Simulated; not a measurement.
**CaO (Fm-3m): In_Ca, q = 0**

How does the lattice of CaO (Fm-3m) respond to In_Ca at charge 0, and which states lie at the filling edge? The model is a cell of 54 host atoms with 1 Ca taken out and 1 In put in.

Main program and level: unnamed code; plane-wave PAW DFT, r2SCAN; relaxation and single points of a defect supercell.

## 1. Set-up

The cell holds 54 atoms: 26 Ca, 27 O and 1 In. Its edges and angles: a = 10.173 Å, b = 10.173 Å, c = 10.173 Å, α = 60.0°, β = 60.0°, γ = 60.0°. It derives from CaO (space group Fm-3m). Nearest the centre at fractional (0.667, 0.667, 0.333): In51 at 0.00 Å, O28 at 2.40 Å, O44 at 2.40 Å, O32 at 2.40 Å, O34 at 2.40 Å, O46 at 2.40 Å, O50 at 2.40 Å, Ca21 at 3.39 Å.

Coordinates:

```xyz
54
Lattice="0.0000 7.1931 7.1931 7.1931 0.0000 7.1931 7.1931 7.1931 0.0000" Properties=species:S:1:pos:R:3 pbc="T T T"
Ca    0.0000    0.0000    0.0000
O     2.3977    2.3977    2.3977
Ca    2.3977    2.3977    0.0000
O     4.7954    4.7954    2.3977
Ca    4.7954    4.7954    0.0000
O     7.1931    7.1931    2.3977
Ca    2.3977    0.0000    2.3977
O     4.7954    2.3977    4.7954
Ca    4.7954    2.3977    2.3977
O     7.1931    4.7954    4.7954
Ca    7.1931    4.7954    2.3977
O     9.5908    7.1931    4.7954
Ca    4.7954    0.0000    4.7954
O     7.1931    2.3977    7.1931
Ca    7.1931    2.3977    4.7954
O     9.5908    4.7954    7.1931
Ca    9.5908    4.7954    4.7954
O    11.9885    7.1931    7.1931
Ca    0.0000    2.3977    2.3977
O     2.3977    4.7954    4.7954
Ca    2.3977    4.7954    2.3977
O     4.7954    7.1931    4.7954
Ca    4.7954    7.1931    2.3977
O     7.1931    9.5908    4.7954
Ca    2.3977    2.3977    4.7954
O     4.7954    4.7954    7.1931
Ca    4.7954    4.7954    4.7954
O     7.1931    7.1931    7.1931
Ca    7.1931    7.1931    4.7954
O     9.5908    9.5908    7.1931
Ca    4.7954    2.3977    7.1931
O     7.1931    4.7954    9.5908
Ca    7.1931    4.7954    7.1931
O     9.5908    7.1931    9.5908
Ca    9.5908    7.1931    7.1931
O    11.9885    9.5908    9.5908
Ca    0.0000    4.7954    4.7954
O     2.3977    7.1931    7.1931
Ca    2.3977    7.1931    4.7954
O     4.7954    9.5908    7.1931
Ca    4.7954    9.5908    4.7954
O     7.1931   11.9885    7.1931
Ca    2.3977    4.7954    7.1931
O     4.7954    7.1931    9.5908
Ca    4.7954    7.1931    7.1931
O     7.1931    9.5908    9.5908
Ca    7.1931    9.5908    7.1931
O     9.5908   11.9885    9.5908
Ca    4.7954    4.7954    9.5908
O     7.1931    7.1931   11.9885
In    7.1931    7.1931    9.5908
O     9.5908    9.5908   11.9885
Ca    9.5908    9.5908    9.5908
O    11.9885   11.9885   11.9885
```

The host's dielectric constants go in as inputs: 3.85 for the electrons alone, 16.67 with the ions, computed on the host (DFPT, PBEsol, on the r2SCAN cell), and a cell off the functional's own equilibrium shifts the ionic part.

The cell's shortest repeat is 10.2 Å.

The run is spin-polarised, with the moment locked to 1 μB.

## 2. Relaxing the atoms, r2SCAN

Each atom starts 0.05 Å or so off its site in a random direction: a symmetric start keeps its symmetry, and would miss off-centre moves and Jahn–Teller distortions. Forces are taken at one point at (¼, ¼, ¼). The electron count is odd, so at least one spin is unpaired; this run locks the moment at 1 μB.

Contents of q0_M1.relax/input.yaml:

```yaml
crystal:
  lattice:
    - [0.0, 2.39769239, 2.39769239]
    - [2.39769239, 0.0, 2.39769239]
    - [2.39769239, 2.39769239, 0.0]
  atoms:
    - { symbol: Ca, position: [0.0, 0.0, 0.0] }
    - { symbol: O, position: [0.5, 0.5, 0.5] }
  supercell: [3, 3, 3]
  defects: [{ substitution: { at: 50, symbol: In } }]
basis:
  ecutwfc: 500
  xc_grid: 2
hamiltonian:
  xc: r2scan
  pseudopotentials: { kind: paw, paw: { folder: soft_1 } }
kpoints:
  mp_grid: { grid: [1, 1, 1], shift: [0.25, 0.25, 0.25] }
magnetization:
  spin_polarized: true
  initial_magnetization: 1
  spin_locking: { lock_magnetization: hard }
scf:
  occupations: { method: fixed }
  max_iter: 80
output:
  forces: true
  charged_corrections: { epsilon: 3.85, static_epsilon: 16.67 }
relax:
  f_tol: 0.02
  max_steps: 80
  random_displacement: { amplitude: 0.05, seed: 8029 }
checkpoint:
  write: "../q0_M1.relax.run"
  compress: false
  write_wavefunctions: true
  write_every: 100000
```

Command:

```sh
dft run input.yaml --threads 4 --pin off --max-ram 7536MiB --backend cpu --events-out ev --progress --plain --runs-dir out
```

Numbers of over 12 decimals in the logs are rounded to 6 here.

Output:

```text
[... repeated set-up lines and file paths are left out, and long positions are rounded to six places ...]
Warning: This run holds its total moment fixed (magnetization.spin_locking.lock_magnetization: hard) and mixes its density by anderson or broyden (scf.mixing.algorithm, typed or taken by auto). [...]
Engine: dft, aarch64-unknown-linux-gnu
Pseudopotentials: kind: paw
Pseudopotential: Ca, paw, valence charge 10, recommended cutoff 500 eV (meta_gga), soft_1/Ca.paw
Pseudopotential: O, paw, valence charge 6, recommended cutoff 500 eV (meta_gga), soft_1/O.paw
Pseudopotential: In, paw, valence charge 13, recommended cutoff 500 eV (meta_gga), soft_1/In.paw
Functional definition: r2SCAN
  parameter k0 = 0.174
  parameter k1 = 0.065
  parameter a1 = 4.9479
  exchange = r2scan_x(k0 = k0, k1 = k1, a1 = a1)
  correlation = r2scan_c
Crystal: 54 atoms, lattice volume = 744.345 Å³
Basis set: ecut = 500 eV, 18883 PW (Γ), exchange–correlation on 150×150×150 points (8 copies of the dense FFT grid, shifted against one another)
Bands: 272, of which v1, the nominal top of the filled ones, is band 218 counted from 1 (217 counted from 0)
Symmetry: 1 space group operations
k-points: 1
Non-local potential: Ca, projectors of the file, l = 0: 3, l = 1: 2, l = 2: 2
Non-local potential: O, projectors of the file, l = 0: 2, l = 1: 2, l = 2: 1
Non-local potential: In, projectors of the file, l = 0: 2, l = 1: 2, l = 2: 2, l = 3: 1
PAW form: soft (Blöchl's): semilocal exchange-correlation on the pseudo side does not see the compensation charge
PAW frozen core: Ca, regenerated for the run's functional (the file was generated under x = pbe(κ = 0.804, μ = 0.219515), c = pbe(β = 0.066725))
PAW frozen core: O, regenerated for the run's functional (the file was generated under x = pbe(κ = 0.804, μ = 0.219515), c = pbe(β = 0.066725))
PAW frozen core: In, regenerated for the run's functional (the file was generated under x = pbe(κ = 0.804, μ = 0.219515), c = pbe(β = 0.066725))
PAW one-centre angular grid: Ca, 302 points (default); XC on 160 Gauss nodes
PAW one-centre angular grid: O, 302 points (default); XC on 160 Gauss nodes
PAW one-centre angular grid: In, 590 points (default); XC on 160 Gauss nodes
Initial density: superposition of atomic densities (chi_scale 0.1, normalization cell, long waves kept (reshape's long-wave potential 0.13 eV rms))
Starting moments: Σ|m| = 1 μB on 54 of 54 sites
Initial wavefunctions: pseudopotential atomic-orbital guess
Functional: x = r2scan, c = r2scan; τ floored in thin density (d = 2e-4 eV/Å³)
SCF iter   1: F=—  HF=-68431.256853 eV  |F-HF|=—  |Δ(HF+E_count)|=         —  Δρ=4.45e-2 (↑4.45e-2 ↓4.38e-2)  dr2=5.95e1  dr2_τ=3.16e-1  dr2_m=1.05e-2  M=1.000 μB ∫|m|=1.014 μB  β_m=1.20  ethr=3.10e-3  ⟨swp⟩=11.0  Hψ=1726  notcnv=2  defer=108
preconditioner: auto → Resta (q_TF=auto, 2.495 Å⁻¹)  ε∞=3.2  [insulator: Δε(μ)=0.009 eV  Ē_g=18.121 eV  n_scr=180 (ndim 8)  ℏωp=26.6 eV  f_vac=0.000  ε∞_Penn≈3.2]
spin=Collinear: Resta preconditioning applied to the charge; magnetization (m = ρ↑ − ρ↓) channel mixes plain (no charge-response kernel on spin).
SCF iter   2: F=—  HF=-68423.983261 eV  |F-HF|=—  |Δ(HF+E_count)|=    7.27e0  Δρ=1.97e-2 (↑1.90e-2 ↓1.97e-2)  dr2=1.34e1  dr2_τ=2.10e-1  dr2_m=1.18e-2  M=1.000 μB ∫|m|=1.049 μB  β_m=1.20  ethr=3.10e-3  ⟨swp⟩=6.5  Hψ=1437  notcnv=0  defer=101  κ⁻¹=1.0e0(r=1)
SCF iter   3: F=—  HF=-68423.534102 eV  |F-HF|=—  |Δ(HF+E_count)|=   4.49e-1  Δρ=1.19e-2 (↑1.19e-2 ↓1.18e-2)  dr2=4.58e0  dr2_τ=4.75e-2  dr2_m=2.30e-2  M=1.000 μB ∫|m|=1.099 μB  β_m=1.20  ethr=3.09e-3  ⟨swp⟩=3.0  Hψ=861  notcnv=0  defer=99  κ⁻¹=5.7e-2(r=2)
SCF iter   4: F=—  HF=-68424.495163 eV  |F-HF|=—  |Δ(HF+E_count)|=   9.61e-1  Δρ=6.40e-3 (↑6.40e-3 ↓6.21e-3)  dr2=1.06e0  dr2_τ=1.43e-2  dr2_m=2.37e-2  M=1.000 μB ∫|m|=1.260 μB  β_m=1.20  ethr=1.05e-3  ⟨swp⟩=3.5  Hψ=980  notcnv=0  defer=101  κ⁻¹=1.8e-2(r=3)
SCF iter   5: F=—  HF=-68424.862015 eV  |F-HF|=—  |Δ(HF+E_count)|=   3.67e-1  Δρ=3.20e-3 (↑3.20e-3 ↓3.19e-3)  dr2=1.79e-1  dr2_τ=4.12e-3  dr2_m=2.43e-3  M=1.000 μB ∫|m|=1.164 μB  β_m=1.20  ethr=2.43e-4  ⟨swp⟩=3.5  Hψ=1025  notcnv=0  defer=102  κ⁻¹=3.7e-3(r=4)
SCF iter   6: F=—  HF=-68424.915756 eV  |F-HF|=—  |Δ(HF+E_count)|=   5.37e-2  Δρ=1.72e-3 (↑1.72e-3 ↓1.71e-3)  dr2=5.06e-2  dr2_τ=1.26e-3  dr2_m=8.47e-4  M=1.000 μB ∫|m|=1.135 μB  β_m=1.20  ethr=4.11e-5  ⟨swp⟩=3.5  Hψ=617  notcnv=0  defer=105  κ⁻¹=1.2e-3(r=5)
SCF iter   7: F=—  HF=-68424.930961 eV  |F-HF|=—  |Δ(HF+E_count)|=   1.52e-2  Δρ=6.86e-4 (↑6.86e-4 ↓6.22e-4)  dr2=8.17e-3  dr2_τ=1.94e-4  dr2_m=2.60e-4  M=1.000 μB ∫|m|=1.132 μB  β_m=1.20  ethr=1.16e-5  ⟨swp⟩=3.0  Hψ=615  notcnv=0  defer=105  κ⁻¹=2.3e-4(r=6)
SCF iter   8: F=—  HF=-68424.935709 eV  |F-HF|=—  |Δ(HF+E_count)|=   4.75e-3  Δρ=2.24e-4 (↑2.24e-4 ↓2.17e-4)  dr2=7.66e-4  dr2_τ=3.46e-5  dr2_m=1.16e-5  M=1.000 μB ∫|m|=1.139 μB  β_m=1.20  ethr=1.88e-6  ⟨swp⟩=2.0  Hψ=771  notcnv=0  defer=105  κ⁻¹=4.7e-5(r=7)
SCF iter   9: F=—  HF=-68424.936512 eV  |F-HF|=—  |Δ(HF+E_count)|=   8.03e-4  Δρ=1.43e-4 (↑1.43e-4 ↓1.42e-4)  dr2=2.16e-4  dr2_τ=1.41e-5  dr2_m=4.42e-7  M=1.000 μB ∫|m|=1.140 μB  β_m=1.20  ethr=1.76e-7  ⟨swp⟩=3.0  Hψ=963  notcnv=0  defer=105  κ⁻¹=1.4e-6(r=8)
SCF iter  10: F=—  HF=-68424.936818 eV  |F-HF|=—  |Δ(HF+E_count)|=   3.07e-4  Δρ=5.02e-5 (↑5.02e-5 ↓4.67e-5)  dr2=2.32e-5  dr2_τ=1.62e-6  dr2_m=8.64e-7  M=1.000 μB ∫|m|=1.139 μB  β_m=1.20  ethr=4.97e-8  ⟨swp⟩=2.0  Hψ=878  notcnv=0  defer=105  κ⁻¹=3.6e-6(r=8)
SCF iter  11: F=—  HF=-68424.936852 eV  |F-HF|=—  |Δ(HF+E_count)|=   3.31e-5  Δρ=1.07e-5 (↑1.07e-5 ↓9.53e-6)  dr2=1.18e-6  dr2_τ=4.29e-8  dr2_m=5.40e-8  M=1.000 μB ∫|m|=1.140 μB  β_m=1.20  ethr=2.30e-9  ⟨swp⟩=3.5  Hψ=1423  notcnv=0  κ⁻¹=1.3e-6(r=8)
SCF iter  12: F=-68424.936853 eV  HF=-68424.936852 eV  |F-HF|=5.26e-7  |Δ(HF+E_count)|=   6.19e-7  Δρ=5.44e-6 (↑5.40e-6 ↓5.44e-6)  dr2=3.86e-7  dr2_τ=1.23e-8  dr2_m=1.82e-9  M=1.000 μB ∫|m|=1.140 μB  ethr=2.70e-10  ⟨swp⟩=2.5  Hψ=988  notcnv=0
SCF 1 converged in 12 iterations: F = -68424.936853 eV  dr2 = 3.86e-7
  greatest PAW one-centre occupation: 0.995 electrons in one spin orbital (limit 2), on the Ca atom at site 34 (counted from 0), in its partial waves of l = 0
relax step   1: F+E_penalty+E_count = -68424.93685265 eV  Δ(F+E_penalty+E_count) = +0.000e0 eV  max|allowed force component| = 7.327e-1 eV/Å  Δτ_max = 0.0000 Å  (12 SCF iters, dr2 threshold 1.00e-5 eV, accepted)
[... the SCF cycles and remarks between the steps are left out from here to the last step ...]
relax step   2: F+E_penalty+E_count = -68424.90650736 eV  Δ(F+E_penalty+E_count) = +3.035e-2 eV  max|allowed force component| = 9.573e-1 eV/Å  Δτ_max = 0.1471 Å  (9 SCF iters, dr2 threshold 3.36e-5 eV, rejected (line search))
relax step   3: F+E_penalty+E_count = -68425.55207813 eV  Δ(F+E_penalty+E_count) = -6.152e-1 eV  max|allowed force component| = 1.891e-1 eV/Å  Δτ_max = 0.0735 Å  (12 SCF iters, accepted)
relax step   4: F+E_penalty+E_count = -68425.60574981 eV  Δ(F+E_penalty+E_count) = -5.367e-2 eV  max|allowed force component| = 6.415e-3 eV/Å  Δτ_max = 0.0274 Å  (8 SCF iters, dr2 threshold 2.24e-6 eV, accepted)
iter 1 solved again at ethr=2.14e-10 eV; its pass at ethr=3.10e-3 eV (dr2=9.33e-7 eV) is discarded
SCF iter   1: F=—  HF=-68425.605749 eV  |F-HF|=—  |Δ(HF+E_count)|=         —  Δρ=8.98e-6 (↑8.92e-6 ↓8.98e-6)  dr2=9.33e-7  dr2_τ=3.99e-8  dr2_m=2.23e-9  M=1.000 μB ∫|m|=1.162 μB  β_m=1.20  ethr=2.14e-10  ⟨swp⟩=1.0  Hψ=1328  notcnv=0  defer=96
SCF iter   2: F=—  HF=-68425.605750 eV  |F-HF|=—  |Δ(HF+E_count)|=   2.89e-7  Δρ=6.49e-6 (↑6.49e-6 ↓6.49e-6)  dr2=5.05e-7  dr2_τ=2.24e-8  dr2_m=9.58e-11  M=1.000 μB ∫|m|=1.162 μB  β_m=1.20  ethr=2.14e-10  ⟨swp⟩=1.5  Hψ=449  notcnv=0  defer=96  κ⁻¹=1.0e0(r=1)
SCF iter   3: F=—  HF=-68425.605750 eV  |F-HF|=—  |Δ(HF+E_count)|=   4.36e-7  Δρ=1.56e-6 (↑1.56e-6 ↓1.51e-6)  dr2=4.87e-8  dr2_τ=1.35e-9  dr2_m=5.46e-10  M=1.000 μB ∫|m|=1.162 μB  β_m=1.20  ethr=2.30e-11  ⟨swp⟩=2.0  Hψ=1616  notcnv=0  κ⁻¹=2.0e-2(r=2)
SCF iter   4: F=-68425.605750 eV  HF=-68425.605750 eV  |F-HF|=6.69e-10  |Δ(HF+E_count)|=   3.41e-8  Δρ=7.16e-7 (↑6.98e-7 ↓7.16e-7)  dr2=1.09e-8  dr2_τ=1.34e-10  dr2_m=2.73e-10  M=1.000 μB ∫|m|=1.162 μB  ethr=1.12e-11  ⟨swp⟩=3.0  Hψ=1146  notcnv=0
SCF 5 converged in 4 iterations: F = -68425.605750 eV  dr2 = 1.09e-8
relax step   5: F+E_penalty+E_count = -68425.60575001 eV  Δ(F+E_penalty+E_count) = -1.941e-7 eV  max|allowed force component| = 6.477e-3 eV/Å  Δτ_max = 0.0000 Å  (4 SCF iters, accepted)
NSCF: frozen V_eff on 1 k-points
the band table was solved once a step of the walk had ended and its energy, with any forces and stress, was formed, with the checks that follow a solve (2481 applications of the Hamiltonian). They found nothing against the state; [...]
iter 1 solved again at ethr=2.50e-12 eV; its pass at ethr=3.10e-3 eV (dr2=1.09e-8 eV) is discarded
SCF iter   1: F=—  HF=-68425.605750 eV  |F-HF|=—  |Δ(HF+E_count)|=         —  Δρ=7.17e-7 (↑6.98e-7 ↓7.17e-7)  dr2=1.09e-8  dr2_τ=1.35e-10  dr2_m=2.72e-10  M=1.000 μB ∫|m|=1.162 μB  β_m=1.20  ethr=2.50e-12  ⟨swp⟩=3.0  Hψ=1945  notcnv=0
SCF iter   2: F=-68425.605750 eV  HF=-68425.605750 eV  |F-HF|=1.12e-9  |Δ(HF+E_count)|=  2.04e-10  Δρ=4.78e-7 (↑4.78e-7 ↓4.74e-7)  dr2=5.67e-9  dr2_τ=5.29e-11  dr2_m=1.28e-11  M=1.000 μB ∫|m|=1.162 μB  ethr=2.50e-12  ⟨swp⟩=2.0  Hψ=935  notcnv=0
SCF 6 converged in 2 iterations: F = -68425.605750 eV  dr2 = 5.67e-9
NSCF: frozen V_eff on 1 k-points
the band table was solved once a step of the walk had ended and its energy, with any forces and stress, was formed, with the checks that follow a solve (1751 applications of the Hamiltonian). They found nothing against the state; [...]
SCF converged after 2 iterations
Stability not checked: this state was not tested for a lower state beside it, because the mixer in use, unlike msr1, does not test its closes by its own steps (another_mixer; see scf.mixing.algorithm and scf.lower_state_search)
Magnetization: 1.0000 μB (218.0000 up, 217.0000 down)
Absolute magnetization: 1.1358 μB (∫|ρ↑−ρ↓|, with the PAW one-centre terms)
Spin contamination: 0.0022 ħ² per cell (⟨S²⟩ above its minimum at these occupations)
Per-site moments (μB) at R_I (Å): [(0.00377634, 0.969386), (9.733370668084886e-5, 0.988100), (3.865156129852648e-5, 0.988453), [... 51 left out ...]
Free energy (F): -68425.605750 eV
Harris-Foulkes:  -68425.605750 eV  (|F-HF|=1.12e-9)
Internal energy: -68425.605750 eV  (E = F + TS)
E sigma→0 (E₀):  -68425.605750 eV
Fermi energy:    10.494731 (↑ 10.494731, ↓ 7.429386) eV
--- Per-component energies (eV) ---
  E_band       = -2925.843407
  E_kinetic    = 11483.711088
  E_local      = -24259.253201  (includes V_loc(G=0)·N_el)
  E_nonlocal   = 4054.440929
  E_hartree    = 8121.768089
  E_xc         = -5408.750462
  E_vxc        = -7609.768130  (∫ρ·V_xc dr)
  E_paw        = -31329.354213  (= ΣΔE_a)
  E_vpaw       = -3306.709924  (= ΣTr[D̂ρ^β])
  E_aug_tail   = 0.007281  (compensation charges beyond the density's cutoff)
  E_vtau       = 468.192414  (kinetic-family band-sum trace: ∫τ·v_τ [+ j·A + Jᵃ·Aᵃ] dr)
  E_ewald      = -31082.541098
  E_core_change = -5.634165  (= ΣΔE_core)
  E_smearing   = -0.000000  (= −TS)
  E_closure    = -0.000000  (closes the sum)
  Σ components = -68425.605750   (vs F -68425.605750, Δ=0.00e0)
--- Forces (eV/Å), atoms counted from 1 ---
  atom   1  Ca     0.00015827    -0.00200842     0.00345012
  atom   2  O     -0.00358496    -0.00083085    -0.00257474
  [... 25 atoms left out ...]
  atom  28  O      0.00117666    -0.00075726     0.00146710
  [... 3 atoms left out ...]
  atom  32  O      0.00099522     0.00222248     0.00263764
  atom  33  Ca     0.00042624    -0.00485989     0.00112158
  atom  34  O      0.00132530     0.00035079     0.00215694
  atom  35  Ca    -0.00030701    -0.00223399    -0.00151433
  [... 8 atoms left out ...]
  atom  44  O      0.00677776    -0.00108432     0.00447855
  atom  45  Ca     0.00331163    -0.00099678    -0.00407871
  atom  46  O      0.00161143     0.00045597     0.00124251
  [... 3 atoms left out ...]
  atom  50  O     -0.00106564    -0.00169742    -0.00315250
  atom  51  In    -0.00459657    -0.00176751    -0.00335771
  [... 3 atoms left out ...]
  max |Σ_I F_I| component: 8.01e-2 eV/Å
--- Band table (eV) ---
  k-point 0 ↑: bands = ["-31.5047", "-31.4652", "-31.4495", "-31.4490", [... 264 left out ...] "15.9751", "15.9841", "15.9852", "15.9854"]
  k-point 0 ↓: bands = ["-31.5044", "-31.4653", "-31.4499", "-31.4493", [... 264 left out ...] "15.9787", "15.9921", "15.9926", "15.9929"]
--- Relaxed structure (5 steps of the walk, 4 accepted, 0 SCFs on fresh bases) ---
  F+E_penalty+E_count = -68425.60575001 eV   max|allowed force component| = 6.477e-3 eV/Å
  atoms:
    - { symbol: Ca, position: [0.000355, 0.001338, -0.001263] }
    - { symbol: O, position: [0.166301, 0.167401, 0.166312] }
    [... 25 atoms left out ...]
    - { symbol: O, position: [0.495648, 0.496645, 0.503569] }
    [... 3 atoms left out ...]
    - { symbol: O, position: [0.495542, 0.838059, 0.162220] }
    - { symbol: Ca, position: [0.332968, 0.667269, 0.332914] }
    - { symbol: O, position: [0.495697, 0.837831, 0.503326] }
    - { symbol: Ca, position: [0.332849, 0.667290, 0.666285] }
    [... 8 atoms left out ...]
    - { symbol: O, position: [0.837225, 0.496400, 0.161952] }
    - { symbol: Ca, position: [0.666405, 0.333998, 0.332752] }
    - { symbol: O, position: [0.836868, 0.496646, 0.503478] }
    [... 3 atoms left out ...]
    - { symbol: O, position: [0.836939, 0.838047, 0.162138] }
    - { symbol: In, position: [0.666189, 0.667447, 0.333051] }
    [... 3 atoms left out ...]
```

Run time: 3.7 min. Hardware: 4 threads of Arm Neoverse V1, shared host; peak memory 3.2 GiB.

Step by step:

| step | energy less that of the first step (eV) | largest force component (eV/Å) |
| --- | --- | --- |
| 1 | 0.0000 | 0.7327 |
| 2 | 0.0303 | 0.9573 |
| 3 | -0.6152 | 0.1891 |
| 4 | -0.6689 | 0.0064 |
| 5 | -0.6689 | 0.0065 |

Relaxation step 2 was tried and not accepted.

The atoms that moved most (Å, from the sites as typed, ahead of the random displacement, the mean shift of all atoms taken out):

```csv
atom,dx,dy,dz,length
O44,-0.061,0.000,0.000,0.061
O50,0.000,0.000,0.058,0.058
O32,0.001,-0.058,0.000,0.058
O28,0.001,0.001,-0.057,0.057
O46,0.000,0.057,-0.001,0.057
O34,0.055,-0.001,-0.001,0.055
Ca7,-0.011,0.000,0.000,0.011
Ca29,0.000,0.000,-0.011,0.011
```

The largest force component ends at 0.0065 eV/Å, within the tolerance of 0.02 eV/Å. The energy fell by 0.67 eV, counted from the randomly displaced start.

Neighbours of In51 at the end:

```
atom  distance (Å)
 O34         2.450
 O46         2.454
 O28         2.455
 O50         2.455
 O32         2.456
 O44         2.461
Ca53         3.389
Ca39         3.390
Ca35         3.390
Ca15         3.390
Ca21         3.391
Ca33         3.391
Ca37         3.391
 Ca9         3.392
Ca47         3.392
Ca49         3.392
```

(Part 1 of 2 ends here.)

[Logs are printed without paths, hosts, clocks, repeated set-up lines and the standing remarks that a program may print on its own settings, such as how far it seeks lower states.]

[Hosts, paths, dates, database ids (printed as entryN), source tags and the programs' standing remarks are cut or masked in the printed files.]

[A defect's name tells the site on which it was built; relaxed atoms can leave that site.]

[For some hosts the program warned that the k-mesh of the response run may be too coarse for force constants and the static dielectric constant; such warnings are not shown here.]
